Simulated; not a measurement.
# The substitutional impurity P_H in MgH2 (Pbcn) at charge −1

Wanted: the geometry of P_H at charge −1 in MgH2 (Pbcn), and the states that it brings. We take a cell of 96 host atoms with 1 H taken out and 1 P put in.

Main program and level: unnamed code; plane-wave PAW DFT, PBEsol; relaxation and single points of a defect supercell at fixed charge in a uniform background.

### Step 1. Set-up

The cell holds 96 atoms: 32 Mg, 63 H and 1 P. Its edges and angles: a = 8.952 Å, b = 10.787 Å, c = 9.789 Å, α = 90.0°, β = 90.0°, γ = 90.0°. It derives from MgH2 (space group Pbcn). Nearest the centre at fractional (0.635, 0.447, 0.539): P68 at 0.00 Å, Mg62 at 1.90 Å, Mg49 at 1.94 Å, Mg87 at 1.99 Å, H81 at 2.48 Å, H65 at 2.65 Å, H96 at 2.70 Å, H84 at 2.70 Å. The cell carries charge −1.

Known beforehand: the electronic dielectric constant, (4.23, 4.33, 4.34), and the static one, (11.82, 11.40, 11.83), from a response run on this crystal (DFPT, PBEsol) at that run's own cell.

The cell's shortest repeat is 9.0 Å.

The total moment is held at 1 μB.

### Step 2. Relaxing the atoms, PBEsol

Each atom starts 0.05 Å or so off its site in a random direction. Forces are taken at one point at (¼, ¼, ¼). The cell holds 1 electron more than the neutral one, with a uniform background that keeps it neutral on the whole. The electron count is odd, so at least one spin is unpaired; this run locks the moment at 1 μB.

File qm1_M1.relax/input.yaml:

```yaml
crystal:
  lattice:
    - [8.95206302, 0.0, 0.0]
    - [0.0, 10.78733776, 0.0]
    - [0.0, 0.0, 9.78929049]
  atoms:
    - { symbol: Mg, position: [0.25, 0.41523406, 0.375] }
    - { symbol: Mg, position: [0.0, 0.33476594, 0.125] }
[... 1 atom line left out ...]
    - { symbol: Mg, position: [0.0, 0.16523406, 0.375] }
    - { symbol: H, position: [0.36499793, 0.4469636, 0.21055013] }
[... 1 atom line left out ...]
    - { symbol: H, position: [0.38500207, 0.3030364, 0.46055013] }
[... 3 atom lines left out ...]
    - { symbol: H, position: [0.38500207, 0.1969636, 0.21055013] }
[... 2 atom lines left out ...]
    - { symbol: Mg, position: [0.0, 0.33476594, 0.625] }
[... 2 atom lines left out ...]
    - { symbol: H, position: [0.36499793, 0.4469636, 0.71055013] }
[... 2 atom lines left out ...]
    - { symbol: H, position: [0.13500207, 0.4469636, 0.53944987] }
[... 2 atom lines left out ...]
    - { symbol: H, position: [0.38500207, 0.1969636, 0.71055013] }
[... 4 atom lines left out ...]
    - { symbol: Mg, position: [0.0, 0.66523406, 0.375] }
[... 2 atom lines left out ...]
    - { symbol: H, position: [0.38500207, 0.8030364, 0.46055013] }
[... 1 atom line left out ...]
    - { symbol: H, position: [0.36499793, 0.5530364, 0.46055013] }
[... 1 atom line left out ...]
    - { symbol: H, position: [0.38500207, 0.6969636, 0.21055013] }
[... 3 atom lines left out ...]
    - { symbol: Mg, position: [0.25, 0.58476594, 0.625] }
[... 7 atom lines left out ...]
    - { symbol: H, position: [0.38500207, 0.6969636, 0.71055013] }
[... 1 atom line left out ...]
    - { symbol: Mg, position: [0.75, 0.41523406, 0.375] }
    - { symbol: Mg, position: [0.5, 0.33476594, 0.125] }
[... 1 atom line left out ...]
    - { symbol: Mg, position: [0.5, 0.16523406, 0.375] }
    - { symbol: H, position: [0.86499793, 0.4469636, 0.21055013] }
    - { symbol: H, position: [0.61499793, 0.3030364, 0.28944987] }
    - { symbol: H, position: [0.88500207, 0.3030364, 0.46055013] }
[... 5 atom lines left out ...]
    - { symbol: Mg, position: [0.75, 0.41523406, 0.875] }
    - { symbol: Mg, position: [0.5, 0.33476594, 0.625] }
    - { symbol: Mg, position: [0.75, 0.08476594, 0.625] }
    - { symbol: Mg, position: [0.5, 0.16523406, 0.875] }
    - { symbol: H, position: [0.86499793, 0.4469636, 0.71055013] }
    - { symbol: H, position: [0.61499793, 0.3030364, 0.78944987] }
[... 1 atom line left out ...]
    - { symbol: P, position: [0.63500207, 0.4469636, 0.53944987] }
[... 1 atom line left out ...]
    - { symbol: H, position: [0.61499793, 0.1969636, 0.53944987] }
    - { symbol: H, position: [0.88500207, 0.1969636, 0.71055013] }
[... 3 atom lines left out ...]
    - { symbol: Mg, position: [0.75, 0.58476594, 0.125] }
    - { symbol: Mg, position: [0.5, 0.66523406, 0.375] }
[... 1 atom line left out ...]
    - { symbol: H, position: [0.61499793, 0.8030364, 0.28944987] }
    - { symbol: H, position: [0.88500207, 0.8030364, 0.46055013] }
[... 1 atom line left out ...]
    - { symbol: H, position: [0.86499793, 0.5530364, 0.46055013] }
[... 1 atom line left out ...]
    - { symbol: H, position: [0.88500207, 0.6969636, 0.21055013] }
    - { symbol: H, position: [0.63500207, 0.5530364, 0.28944987] }
[... 1 atom line left out ...]
    - { symbol: Mg, position: [0.5, 0.83476594, 0.625] }
    - { symbol: Mg, position: [0.75, 0.58476594, 0.625] }
    - { symbol: Mg, position: [0.5, 0.66523406, 0.875] }
[... 1 atom line left out ...]
    - { symbol: H, position: [0.61499793, 0.8030364, 0.78944987] }
[... 2 atom lines left out ...]
    - { symbol: H, position: [0.86499793, 0.5530364, 0.96055013] }
    - { symbol: H, position: [0.61499793, 0.6969636, 0.53944987] }
    - { symbol: H, position: [0.88500207, 0.6969636, 0.71055013] }
    - { symbol: H, position: [0.63500207, 0.5530364, 0.78944987] }
  host:
    repeats: [2, 2, 2]
    atoms:
      - { symbol: Mg, position: [0.5, 0.83046813, 0.75] }
      - { symbol: Mg, position: [0.0, 0.66953187, 0.25] }
      # ... 10 more atoms of the perfect host
total_charge: -1
basis:
  ecutwfc: 420
  xc_grid: 2
hamiltonian:
  xc: pbesol
kpoints:
  mp_grid: { grid: [1, 1, 1], shift: [0.25, 0.25, 0.25] }
magnetization:
  spin_polarized: true
  initial_magnetization: 1
  spin_locking: { lock_magnetization: hard }
scf:
  occupations: { method: fixed }
  max_iter: 60
output:
  forces: true
  charged_corrections:
    epsilon: [4.23, 4.33, 4.34]
    static_epsilon: [11.82, 11.4, 11.83]
    defect_position: [0.635002, 0.446964, 0.53945]
relax:
  f_tol: 0.02
  max_steps: 80
  random_displacement: { amplitude: 0.05, seed: 7050 }
checkpoint:
  write: "../qm1_M1.relax.run"
  compress: false
  write_wavefunctions: true
  write_every: 100000
```

Run with:

```console
$ dft run input.yaml --threads 4 --pin off --max-ram 7536MiB --backend cpu --events-out ev --progress --plain --runs-dir out
```

Numbers of over 12 decimals in the logs are rounded to 6 here.

Output:

```text
[... repeated set-up lines and file paths are left out, and long positions are rounded to six places ...]
Engine: dft, aarch64-unknown-linux-gnu
Pseudopotentials: kind: paw
Pseudopotential: Mg, paw, valence charge 10, recommended cutoff 420 eV (normal), Mg.paw
Pseudopotential: H, paw, valence charge 1, recommended cutoff 420 eV (normal), H.paw
Pseudopotential: P, paw, valence charge 5, recommended cutoff 420 eV (normal), P.paw
Functional definition: PBEsol
  exchange = pbesol_x
  correlation = pbesol_c
Crystal: 96 atoms, lattice volume = 945.341 Å³
Basis set: ecut = 420 eV, 18469 PW (Γ), exchange–correlation on 120×150×144 points (8 copies of the dense FFT grid, shifted against one another)
Bands: 291, of which v1, the nominal top of the filled ones, is band 195 counted from 1 (194 counted from 0)
Symmetry: 1 space group operations
k-points: 1
Non-local potential: Mg, projectors of the file, l = 0: 3, l = 1: 2, l = 2: 1
Non-local potential: H, projectors of the file, l = 0: 2, l = 1: 1
Non-local potential: P, projectors of the file, l = 0: 2, l = 1: 2, l = 2: 2
PAW form: soft (Blöchl's): semilocal exchange-correlation on the pseudo side does not see the compensation charge
PAW frozen core: Mg, regenerated for the run's functional, and the local potential with it (the file was generated under x = pbe(κ = 0.804, μ = 0.219515), c = pbe(β = 0.066725))
PAW frozen core: P, regenerated for the run's functional, and the local potential with it (the file was generated under x = pbe(κ = 0.804, μ = 0.219515), c = pbe(β = 0.066725))
PAW one-centre angular grid: Mg, 110 points (default); XC on 64 Gauss nodes
PAW one-centre angular grid: H, 110 points (default); XC on 64 Gauss nodes
PAW one-centre angular grid: P, 110 points (default); XC on 64 Gauss nodes
Initial density: superposition of atomic densities (chi_scale 0.1, normalization cell, long waves kept (reshape's long-wave potential 0.05 eV rms))
Starting moments: Σ|m| = 1 μB on 96 of 96 sites
Initial wavefunctions: pseudopotential atomic-orbital guess
Functional: x = pbesol(κ = 0.804, μ = 0.123457), c = pbesol(β = 0.046)
SCF iter   1: F=—  HF=-62938.812835 eV  |F-HF|=—  |Δ(HF+E_count)|=         —  Δρ=4.15e-2 (↑4.15e-2 ↓4.08e-2)  dr2=5.88e1  dr2_m=1.08e-1  M=1.000 μB ∫|m|=1.036 μB  β_m=0.30  ethr=3.10e-3  ⟨swp⟩=6.0  Hψ=1614  notcnv=0  defer=186
preconditioner: auto → Resta (q_TF=auto, 2.353 Å⁻¹)  ε∞=2.5  [insulator: Δε(μ)=0.584 eV  Ē_g=11.346 eV  n_scr=208 (ndim 8)  ℏωp=13.9 eV  f_vac=0.000  ε∞_Penn≈2.5]
spin=Collinear: Resta preconditioning applied to the charge; magnetization (m = ρ↑ − ρ↓) channel mixes plain (no charge-response kernel on spin).
SCF iter   2: F=—  HF=-62926.581988 eV  |F-HF|=—  |Δ(HF+E_count)|=    1.22e1  Δρ=2.75e-2 (↑2.75e-2 ↓2.73e-2)  dr2=2.71e1  dr2_m=5.95e-2  M=1.000 μB ∫|m|=1.031 μB  β_m=0.61  ethr=3.10e-3  ⟨swp⟩=2.5  Hψ=740  notcnv=0  defer=185
SCF iter   3: F=—  HF=-62916.290589 eV  |F-HF|=—  |Δ(HF+E_count)|=    1.03e1  Δρ=2.62e-3 (↑2.62e-3 ↓2.56e-3)  dr2=1.72e-1  dr2_m=8.11e-4  M=1.000 μB ∫|m|=1.058 μB  β_m=0.68  ethr=3.10e-3  ⟨swp⟩=3.0  Hψ=644  notcnv=0  defer=187
SCF iter   4: F=—  HF=-62916.318836 eV  |F-HF|=—  |Δ(HF+E_count)|=   2.82e-2  Δρ=9.30e-4 (↑9.30e-4 ↓9.21e-4)  dr2=1.49e-2  dr2_m=9.79e-5  M=1.000 μB ∫|m|=1.065 μB  β_m=0.82  ethr=4.43e-5  ⟨swp⟩=4.5  Hψ=1039  notcnv=0  defer=189
SCF iter   5: F=—  HF=-62916.327882 eV  |F-HF|=—  |Δ(HF+E_count)|=   9.05e-3  Δρ=1.21e-4 (↑1.21e-4 ↓1.21e-4)  dr2=5.96e-4  dr2_m=3.10e-6  M=1.000 μB ∫|m|=1.069 μB  β_m=0.75  ethr=3.84e-6  ⟨swp⟩=2.5  Hψ=793  notcnv=0  defer=189
SCF iter   6: F=—  HF=-62916.327580 eV  |F-HF|=—  |Δ(HF+E_count)|=   3.02e-4  Δρ=3.20e-5 (↑3.16e-5 ↓3.20e-5)  dr2=2.71e-5  dr2_m=3.54e-7  M=1.000 μB ∫|m|=1.070 μB  β_m=0.87  ethr=1.53e-7  ⟨swp⟩=3.0  Hψ=917  notcnv=0  defer=189
SCF iter   7: F=-62916.327606 eV  HF=-62916.327608 eV  |F-HF|=1.71e-6  |Δ(HF+E_count)|=   2.77e-5  Δρ=8.53e-6 (↑8.27e-6 ↓8.53e-6)  dr2=2.92e-6  dr2_m=2.87e-8  M=1.000 μB ∫|m|=1.070 μB  ethr=2.57e-9  ⟨swp⟩=5.0  Hψ=1481  notcnv=0
SCF 1 converged in 7 iterations: F = -62916.327606 eV  dr2 = 2.92e-6
  greatest PAW one-centre occupation: 1.001 electrons in one spin orbital (limit 2), on the Mg atom at site 61 (counted from 0), in its partial waves of l = 1
relax step   1: F+E_penalty+E_count = -62916.32760620 eV  Δ(F+E_penalty+E_count) = +0.000e0 eV  max|allowed force component| = 6.971e0 eV/Å  Δτ_max = 0.0000 Å  (7 SCF iters, dr2 threshold 1.00e-5 eV, accepted)
[... the SCF cycles and remarks between the steps are left out from here to the last step ...]
relax step   2: F+E_penalty+E_count = -62919.72959488 eV  Δ(F+E_penalty+E_count) = -3.402e0 eV  max|allowed force component| = 2.095e0 eV/Å  Δτ_max = 0.1949 Å  (5 SCF iters, dr2 threshold 1.00e-4 eV, accepted)
relax step   3: F+E_penalty+E_count = -62921.20757940 eV  Δ(F+E_penalty+E_count) = -1.478e0 eV  max|allowed force component| = 8.967e-1 eV/Å  Δτ_max = 0.1983 Å  (6 SCF iters, dr2 threshold 1.00e-4 eV, accepted)
relax step   4: F+E_penalty+E_count = -62921.59256426 eV  Δ(F+E_penalty+E_count) = -3.850e-1 eV  max|allowed force component| = 4.416e-1 eV/Å  Δτ_max = 0.1949 Å  (6 SCF iters, dr2 threshold 7.26e-5 eV, accepted)
relax step   5: F+E_penalty+E_count = -62921.74520807 eV  Δ(F+E_penalty+E_count) = -1.526e-1 eV  max|allowed force component| = 3.870e-1 eV/Å  Δτ_max = 0.2000 Å  (6 SCF iters, dr2 threshold 3.57e-5 eV, accepted)
relax step   6: F+E_penalty+E_count = -62921.85463658 eV  Δ(F+E_penalty+E_count) = -1.094e-1 eV  max|allowed force component| = 2.065e-1 eV/Å  Δτ_max = 0.1907 Å  (6 SCF iters, dr2 threshold 3.63e-5 eV, accepted)
relax step   7: F+E_penalty+E_count = -62921.92158653 eV  Δ(F+E_penalty+E_count) = -6.695e-2 eV  max|allowed force component| = 1.525e-1 eV/Å  Δτ_max = 0.1952 Å  (6 SCF iters, dr2 threshold 1.21e-5 eV, accepted)
relax step   8: F+E_penalty+E_count = -62921.93900905 eV  Δ(F+E_penalty+E_count) = -1.742e-2 eV  max|allowed force component| = 1.339e-1 eV/Å  Δτ_max = 0.1677 Å  (6 SCF iters, dr2 threshold 6.62e-6 eV, accepted)
relax step   9: F+E_penalty+E_count = -62921.95120911 eV  Δ(F+E_penalty+E_count) = -1.220e-2 eV  max|allowed force component| = 7.475e-2 eV/Å  Δτ_max = 0.0586 Å  (5 SCF iters, dr2 threshold 9.78e-6 eV, accepted)
relax step  10: F+E_penalty+E_count = -62921.94907812 eV  Δ(F+E_penalty+E_count) = +2.131e-3 eV  max|allowed force component| = 5.387e-2 eV/Å  Δτ_max = 0.0650 Å  (5 SCF iters, dr2 threshold 1.74e-6 eV, rejected (line search))
SCF iter   1: F=—  HF=-62921.955568 eV  |F-HF|=—  |Δ(HF+E_count)|=         —  Δρ=6.62e-4 (↑6.62e-4 ↓5.65e-4)  dr2=9.03e-3  dr2_m=4.10e-4  M=1.000 μB ∫|m|=1.060 μB  β_m=0.30  ethr=2.33e-5  ⟨swp⟩=6.0  Hψ=869  notcnv=0  defer=189
SCF iter   2: F=—  HF=-62921.954730 eV  |F-HF|=—  |Δ(HF+E_count)|=   8.38e-4  Δρ=4.78e-4 (↑4.78e-4 ↓4.00e-4)  dr2=4.49e-3  dr2_m=2.27e-4  M=1.000 μB ∫|m|=1.060 μB  β_m=0.65  ethr=2.32e-6  ⟨swp⟩=2.0  Hψ=602  notcnv=0  defer=189
SCF iter   3: F=—  HF=-62921.954037 eV  |F-HF|=—  |Δ(HF+E_count)|=   6.93e-4  Δρ=3.71e-5 (↑3.71e-5 ↓2.84e-5)  dr2=3.32e-5  dr2_m=1.89e-6  M=1.000 μB ∫|m|=1.060 μB  β_m=0.71  ethr=1.15e-6  ⟨swp⟩=2.0  Hψ=691  notcnv=0  defer=189
SCF iter   4: F=—  HF=-62921.953889 eV  |F-HF|=—  |Δ(HF+E_count)|=   1.48e-4  Δρ=1.21e-5 (↑1.21e-5 ↓1.01e-5)  dr2=3.14e-6  dr2_m=1.25e-7  M=1.000 μB ∫|m|=1.060 μB  β_m=0.85  ethr=8.54e-9  ⟨swp⟩=3.0  Hψ=605  notcnv=0  defer=187
SCF iter   5: F=—  HF=-62921.953890 eV  |F-HF|=—  |Δ(HF+E_count)|=   9.53e-7  Δρ=1.64e-6 (↑1.48e-6 ↓1.64e-6)  dr2=1.26e-7  dr2_m=3.44e-9  M=1.000 μB ∫|m|=1.060 μB  β_m=0.88  ethr=8.08e-10  ⟨swp⟩=2.5  Hψ=533  notcnv=0  defer=187
SCF iter   6: F=-62921.953890 eV  HF=-62921.953890 eV  |F-HF|=4.37e-9  |Δ(HF+E_count)|=   2.78e-8  Δρ=5.37e-7 (↑5.37e-7 ↓5.22e-7)  dr2=1.57e-8  dr2_m=3.50e-10  M=1.000 μB ∫|m|=1.060 μB  ethr=2.57e-11  ⟨swp⟩=4.0  Hψ=1485  notcnv=0
SCF 11 converged in 6 iterations: F = -62921.953890 eV  dr2 = 1.57e-8
relax step  11: F+E_penalty+E_count = -62921.95389029 eV  Δ(F+E_penalty+E_count) = -2.681e-3 eV  max|allowed force component| = 1.376e-2 eV/Å  Δτ_max = 0.0215 Å  (6 SCF iters, accepted)
NSCF: frozen V_eff on 1 k-points
the band table was solved once a step of the walk had ended and its energy, with any forces and stress, was formed, with the checks that follow a solve (2682 applications of the Hamiltonian). They found nothing against the state; [...]
SCF converged after 6 iterations
Stability checked in part: among states of this total moment the steps that led to this state did not find it unstable. No probe was made; neither looks for a lower state of another moment (fixed_total_moment; see scf.lower_state_search)
Magnetization: 1.0000 μB (195.0000 up, 194.0000 down)
Absolute magnetization: 1.0601 μB (∫|ρ↑−ρ↓|, with the PAW one-centre terms)
Spin contamination: 0.0025 ħ² per cell (⟨S²⟩ above its minimum at these occupations)
Per-site moments (μB) at R_I (Å): [(0.00169995, 0.793672), (2.261613820659749e-5, 0.769052), (5.59721761370785e-5, 0.782157), [... 93 left out ...]
Free energy (F): -62921.953890 eV
Harris-Foulkes:  -62921.953890 eV  (|F-HF|=4.37e-9)
Internal energy: -62921.953890 eV  (E = F + TS)
E sigma→0 (E₀):  -62921.953890 eV
Fermi energy:    4.582448 (↑ 4.582448, ↓ 3.657934) eV
--- Per-component energies (eV) ---
  E_band       = -11801.807802
  E_kinetic    = 3383.964080
  E_local      = -54434.593470  (includes V_loc(G=0)·N_el)
  E_nonlocal   = 3189.667109
  E_hartree    = 19477.413200
  E_xc         = -1559.776791
  E_vxc        = -2008.878426  (∫ρ·V_xc dr)
  E_paw        = -9575.387839  (= ΣΔE_a)
  E_vpaw       = -886.715327  (= ΣTr[D̂ρ^β])
  E_aug_tail   = -0.077142  (compensation charges beyond the density's cutoff)
  E_ewald      = -23405.092726
  E_core_change = 1.929689  (= ΣΔE_core)
  E_smearing   = -0.000000  (= −TS)
  E_closure    = 0.000000  (closes the sum)
  E_deformation_potential = -10.573027  (in the stress; not in F)
  Σ components = -62921.953890   (vs F -62921.953890, Δ=0.00e0)
--- Forces (eV/Å), atoms counted from 1 ---
  atom   1  Mg    -0.00189392     0.00608589    -0.00040598
  atom   2  Mg    -0.00469850    -0.00124807     0.00064418
  [... 46 atoms left out ...]
  atom  49  Mg     0.00480813    -0.00104892     0.00488684
  [... 12 atoms left out ...]
  atom  62  Mg     0.00824084    -0.00050815     0.00209573
  [... 2 atoms left out ...]
  atom  65  H     -0.00159856    -0.00132093     0.00272293
  [... 2 atoms left out ...]
  atom  68  P     -0.00873827    -0.00192787     0.01375590
  [... 1 atom left out ...]
  atom  70  H     -0.00122375     0.00243622    -0.00255156
  [... 10 atoms left out ...]
  atom  81  H      0.00000008     0.00465604    -0.00103350
  [... 2 atoms left out ...]
  atom  84  H      0.00899522     0.00026431    -0.01078215
  [... 2 atoms left out ...]
  atom  87  Mg     0.00035717    -0.01147867    -0.00151040
  [... 6 atoms left out ...]
  atom  94  H      0.00479172     0.00749791     0.00080992
  [... 1 atom left out ...]
  atom  96  H     -0.00237665     0.00076866    -0.00366998
  max |Σ_I F_I| component: 2.69e-5 eV/Å
--- Charged-cell corrections in eV (Makov–Payne, q = -1.000 e, ε = [11.820, 11.400, 11.830]) ---
  F (periodic)     = -62921.953890  (uncorrected; the corrections below are reported, never added to it)
  E_corr1          = +0.176251  (monopole, q²α_M/2ε̄L, of the cell on which ε is isotropic)
  F Makov-Payne    = -62921.777639  (F + E_corr1; no measured alignment; for a localised charge, not one spread in a band: unchecked)
  no potential alignment in this run, which stands beside a crystal: run the host's input off dft write-host-input, and read the two finished runs by dft place-levels (neither reads a slab, a wire or a sheet, whose cell leaves a vacuum)
--- Band table (eV) ---
  k-point 0 ↑: bands = ["-71.0232", "-71.0230", "-71.0193", "-71.0155", [... 283 left out ...] "13.3530", "13.3854", "13.4866", "13.6006"]
  k-point 0 ↓: bands = ["-71.0231", "-71.0228", "-71.0192", "-71.0148", [... 283 left out ...] "13.3876", "13.4137", "13.5136", "13.6185"]
--- Relaxed structure (11 steps of the walk, 10 accepted, 0 SCFs on fresh bases) ---
  F+E_penalty+E_count = -62921.95389029 eV   max|allowed force component| = 1.376e-2 eV/Å
  atoms:
    - { symbol: Mg, position: [0.266561, 0.401972, 0.378508] }
    - { symbol: Mg, position: [-0.001807, 0.334142, 0.127852] }
    [... 46 atoms left out ...]
    - { symbol: Mg, position: [0.739429, 0.425077, 0.364104] }
    [... 12 atoms left out ...]
    - { symbol: Mg, position: [0.466256, 0.312436, 0.639653] }
    [... 2 atoms left out ...]
    - { symbol: H, position: [0.855080, 0.450705, 0.700595] }
    [... 2 atoms left out ...]
    - { symbol: P, position: [0.518244, 0.494432, 0.508139] }
    [... 1 atom left out ...]
    - { symbol: H, position: [0.606041, 0.199658, 0.543647] }
    [... 10 atoms left out ...]
    - { symbol: H, position: [0.858587, 0.558686, 0.458501] }
    [... 2 atoms left out ...]
    - { symbol: H, position: [0.645713, 0.565894, 0.259050] }
    [... 2 atoms left out ...]
    - { symbol: Mg, position: [0.739351, 0.601853, 0.623343] }
    [... 6 atoms left out ...]
    - { symbol: H, position: [0.657148, 0.745740, 0.525766] }
    [... 1 atom left out ...]
    - { symbol: H, position: [0.643023, 0.562670, 0.797496] }
```

Elapsed: 3.8 min, on 4 threads of Arm Neoverse V1, shared host; peak memory 2.9 GiB.

Step by step:

| step | energy less that of the first step (eV) | largest force component (eV/Å) |
| --- | --- | --- |
| 1 | 0.0000 | 6.9709 |
| 2 | -3.4020 | 2.0946 |
| 3 | -4.8800 | 0.8967 |
| 4 | -5.2650 | 0.4416 |
| 5 | -5.4176 | 0.3870 |
| 6 | -5.5270 | 0.2065 |
| 7 | -5.5940 | 0.1525 |
| 8 | -5.6114 | 0.1339 |
| 9 | -5.6236 | 0.0747 |
| 10 | -5.6215 | 0.0539 |
| 11 | -5.6263 | 0.0138 |

Relaxation step 10 was tried and not accepted.

The atoms that moved most (Å, from the sites as typed, ahead of the random displacement, the mean shift of all atoms taken out):

| atom | dx | dy | dz | length |
| --- | --- | --- | --- | --- |
| P68 | -1.041 | 0.511 | -0.306 | 1.199 |
| H94 | 0.382 | 0.525 | -0.133 | 0.663 |
| H7 | -0.341 | -0.491 | 0.122 | 0.610 |
| H33 | -0.211 | 0.244 | -0.274 | 0.423 |
| Mg62 | -0.298 | -0.242 | 0.144 | 0.410 |
| H17 | -0.142 | -0.185 | 0.269 | 0.357 |
| H84 | 0.100 | 0.138 | -0.297 | 0.342 |
| Mg76 | 0.275 | 0.162 | -0.102 | 0.335 |

The largest force component ends at 0.0138 eV/Å, within the tolerance of 0.02 eV/Å. The energy fell by 5.63 eV, counted from the randomly displaced start.

Neighbours of P68 at the end:

| atom | distance (Å) |
| --- | --- |
| H33 | 1.959 |
| Mg62 | 2.393 |
| Mg76 | 2.451 |
| Mg49 | 2.543 |
| Mg87 | 2.556 |
| Mg39 | 2.694 |
| Mg1 | 2.772 |
| H84 | 2.800 |
| H17 | 2.802 |

(Part 1 of 2 ends here.)

[Logs are printed without paths, hosts, clocks, repeated set-up lines and the standing remarks that a program may print on its own settings, such as how far it seeks lower states.]

[Hosts, paths, dates, database ids (printed as entryN), source tags and the programs' standing remarks are cut or masked in the printed files.]

[A defect's name tells the site on which it was built; relaxed atoms can leave that site.]

[For some hosts the program warned that the k-mesh of the response run may be too coarse for force constants and the static dielectric constant; such warnings are not shown here.]
